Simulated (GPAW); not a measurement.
# AlP: what the settings do to the optical spectrum, part 2 of 2

Settings are changed, step by step, from a base run on AlP. The cell comes from an older database entry, whose edges can differ from later determinations, mostly by under a per cent.

GPAW 26.7.0; DFT, PBE, plane-wave PAW (GPAW data sets), scalar-relativistic, RPA, optical limit.

So far, electronic dielectric constant ε∞, mean over x, y and z (by symmetry where fewer were run): step 4 (dielectric function, RPA) 7.62.

The database entry behind the starting cell differs from later determinations by our own check (0.1 to 0.3 % short, probably kX units), so it need not match the best structure at ambient conditions.

## Step 8: Scissors of 1.6 eV

df.py

```python
from gpaw.response.df import DielectricFunction

df = DielectricFunction('full.gpw', frequencies={'type': 'nonlinear', 'domega0': 0.03, 'omega2': 8},
                        ecut=50,
                        eta=0.15,
                        nbands=25,
                        eshift=1.6,
                        txt='df.txt')
for direction in ['x']:
    df.get_dielectric_function(xc='RPA', direction=direction, filename=f'df_{direction}.csv')
```

On the command line:

```
$ OMP_NUM_THREADS=1 python df.py
```

Numbers of over 12 decimals in the logs are rounded to 6 here.

The log of the run:

```text
Using integrator: PointIntegrator
NonLinearFrequencyDescriptor(from 0.000 to 44.193 eV, 449 points)
Nonperiodic BCs:  [False False False]
Using integrator: PointIntegrator
NonLinearFrequencyDescriptor(from 0.000 to 44.193 eV, 449 points)
Nonperiodic BCs:  [False False False]

Calculating chi0 body with:
    Ground state adapter containing:
    Number of spins: 1
    Number of kpoints: 1331
    Number of irreducible kpoints: 56
    Number of completely occupied states: 4
    Number of partially occupied states: 4

    Linear response parametrization:
    q_c: [0.0, 0.0, 0.0]
[...]
Calculating chi0 optical extensions with:
    Ground state adapter containing:
    Number of spins: 1
    Number of kpoints: 1331
    Number of irreducible kpoints: 56
    Number of completely occupied states: 4
    Number of partially occupied states: 4

    Linear response parametrization:
    Number of frequency points: 449
    Planewave cutoff: 50.0
    Number of bands: 25
    Number of planewaves: 27
    Broadening (eta): 0.15
Integrating chi0 head and wings.

Symmetries of q_c:
    Direct symmetries (Uq -> q): 24
    Indirect symmetries (TUq -> q): 24
In total 48 allowed symmetries.

56 groups of equivalent kpoints. 95.792637% reduction.

Integral kind: spectral function wings
```

Wall time 3.5 s (1 thread of Intel Xeon Platinum 8488C (Sapphire Rapids), shared host); peak memory 0.21 GiB.

Read-outs, printed or worked out from the files:

* electronic dielectric constant ε∞, mean over x, y and z (by symmetry where fewer were run): 6.111
* main peak of Im epsilon, first axis: 6.115 eV

The runs together. The Im ε by photon energy; read off at these points:

| photon energy (eV) | base run | scissors of 1.6 eV |
| --- | --- | --- |
| 0.00 | 0 | 0 |
| 0.50 | 0.0415 | 0.0172 |
| 1.00 | 0.0894 | 0.0357 |
| 1.50 | 0.153 | 0.0572 |
| 2.00 | 0.252 | 0.0839 |
| 2.50 | 0.437 | 0.120 |
| 3.00 | 0.921 | 0.172 |
| 3.50 | 3.77 | 0.256 |
| 4.00 | 11.8 | 0.413 |
| 4.50 | 20.8 | 0.792 |
| 5.00 | 15.8 | 2.66 |
| 5.50 | 12.1 | 9.89 |
| 5.66 | 14.1 | 13.7 |
| 6.00 | 7.88 | 19.7 |
| 6.12 | 6.94 | 20.9 |
| 6.50 | 6.81 | 17.1 |
| 7.00 | 4.54 | 11.7 |
| 7.50 | 4.55 | 9.44 |
| 8.00 | 4.05 | 7.07 |
| 8.50 | 2.55 | 4.70 |
| 9.00 | 2.25 | 4.85 |
| 9.50 | 2.08 | 4.27 |
| 10.00 | 1.65 | 2.75 |
| 10.50 | 1.58 | 2.20 |
| 11.00 | 1.08 | 2.48 |
| 11.50 | 0.858 | 1.59 |
| 12.00 | 0.886 | 1.83 |
| 12.50 | 0.683 | 1.14 |
| 13.00 | 0.500 | 1.01 |
| 13.50 | 0.439 | 0.934 |

ε∞ goes from 7.62 to 6.11 and the main peak goes from 4.52 to 6.12 eV, at about the same cost with the bands' step included (this step alone took 3.5 s, against 3.4 s).

## Step 9: Scissors of 2 eV

df.py, as its differences from that of step 8:

```diff
@@ -6,3 +6,3 @@
                         nbands=25,
-                        eshift=1.6,
+                        eshift=2.0,
                         txt='df.txt')
```

On the command line:

```
$ OMP_NUM_THREADS=1 python df.py
```

The log of the run:

```text
Using integrator: PointIntegrator
NonLinearFrequencyDescriptor(from 0.000 to 44.193 eV, 449 points)
Nonperiodic BCs:  [False False False]
Using integrator: PointIntegrator
NonLinearFrequencyDescriptor(from 0.000 to 44.193 eV, 449 points)
Nonperiodic BCs:  [False False False]

Calculating chi0 body with:
    Ground state adapter containing:
    Number of spins: 1
    Number of kpoints: 1331
    Number of irreducible kpoints: 56
    Number of completely occupied states: 4
    Number of partially occupied states: 4

    Linear response parametrization:
    q_c: [0.0, 0.0, 0.0]
[...]
Calculating chi0 optical extensions with:
    Ground state adapter containing:
    Number of spins: 1
    Number of kpoints: 1331
    Number of irreducible kpoints: 56
    Number of completely occupied states: 4
    Number of partially occupied states: 4

    Linear response parametrization:
    Number of frequency points: 449
    Planewave cutoff: 50.0
    Number of bands: 25
    Number of planewaves: 27
    Broadening (eta): 0.15
Integrating chi0 head and wings.

Symmetries of q_c:
    Direct symmetries (Uq -> q): 24
    Indirect symmetries (TUq -> q): 24
In total 48 allowed symmetries.

56 groups of equivalent kpoints. 95.792637% reduction.

Integral kind: spectral function wings
```

The job ended after 3.3 s (1 thread; peak memory 0.22 GiB).

Numbers from this step:

- electronic dielectric constant ε∞, mean over x, y and z (by symmetry where fewer were run): 5.840
- main peak of Im epsilon, first axis: 6.517 eV

The runs together. The Im ε by photon energy; read off at these points:

```csv
photon energy (eV),base run,scissors of 2 eV
0.00,0,0
0.50,0.0415,0.0143
1.00,0.0894,0.0296
1.50,0.153,0.0470
2.00,0.252,0.0682
2.50,0.437,0.0955
3.00,0.921,0.133
3.50,3.77,0.190
4.00,11.8,0.283
4.50,20.8,0.465
5.00,15.8,0.948
5.50,12.1,3.82
5.66,14.1,6.74
6.00,7.88,11.9
6.50,6.81,20.8
7.00,4.54,16.0
7.50,4.55,12.2
8.00,4.05,8.02
8.50,2.55,6.90
9.00,2.25,4.65
9.50,2.08,4.64
10.00,1.65,4.15
10.50,1.58,2.64
11.00,1.08,2.32
11.50,0.858,2.16
12.00,0.886,1.70
12.50,0.683,1.65
13.00,0.500,1.13
13.50,0.439,0.901
```

ε∞ goes from 7.62 to 5.84 and the main peak goes from 4.52 to 6.52 eV, at about the same cost with the bands' step included (this step alone took 3.3 s, against 3.4 s).

## Step 10: Cost and result

Times include the step that made the bands; memory is that of the last step alone.

Times are for 1 thread of Intel Xeon Platinum 8488C (Sapphire Rapids), shared host. Results by setting:

```
no.                       run  electronic dielectric constant ε∞, mean over x, y and z (by symmetry where fewer were run)  main peak of Im epsilon, first axis (eV)  time  memory (GiB)
  1  dielectric function, RPA                                                                                       7.623                                     4.516  19 s          0.21
  2        scissors of 0.4 eV                                                                                       7.162                                     4.917  19 s          0.21
  3        scissors of 0.8 eV                                                                                       6.763                                     5.316  19 s          0.22
  4        scissors of 1.2 eV                                                                                       6.417                                     5.716  19 s          0.22
  5        scissors of 1.6 eV                                                                                       6.111                                     6.115  19 s          0.21
  6          scissors of 2 eV                                                                                       5.840                                     6.517  19 s          0.22
```

## Step 11: Outcome

| Property | Result |
| --- | --- |
| electronic dielectric constant ε∞, mean over x, y and z (by symmetry where fewer were run) (RPA) | 7.62 |
| main peak of Im epsilon, first axis | 4.52 eV |

**Reading.** ε∞ moves most in “scissors of 2 eV” (-23 %), “scissors of 1.6 eV” (-20 %) and “scissors of 1.2 eV” (-16 %). On the mesh the gap is 1.62 eV and the least direct gap 3.34 eV, so on this mesh the band edges lie at different points. Across the runs of step 10 the electronic dielectric constant ε∞, mean over x, y and z (by symmetry where fewer were run) runs from 5.84 (scissors of 2 eV) to 7.62 (dielectric function, RPA). Excitons and phonon-assisted transitions are missing; PBE gaps are as a rule too small, which pulls the onset down and ε∞ up. The sum runs over mesh points, so small or evenly spaced maxima can still be ripples of the mesh.

[Machine, clock and banner lines and Python warnings are left out of the logs.]

[Logs are printed without paths, hosts, clocks, repeated set-up lines and the standing remarks that a program may print on its own settings, such as how far it seeks lower states.]

[Hosts, paths, dates, database ids (printed as entryN), source tags and the programs' standing remarks are cut or masked in the printed files.]
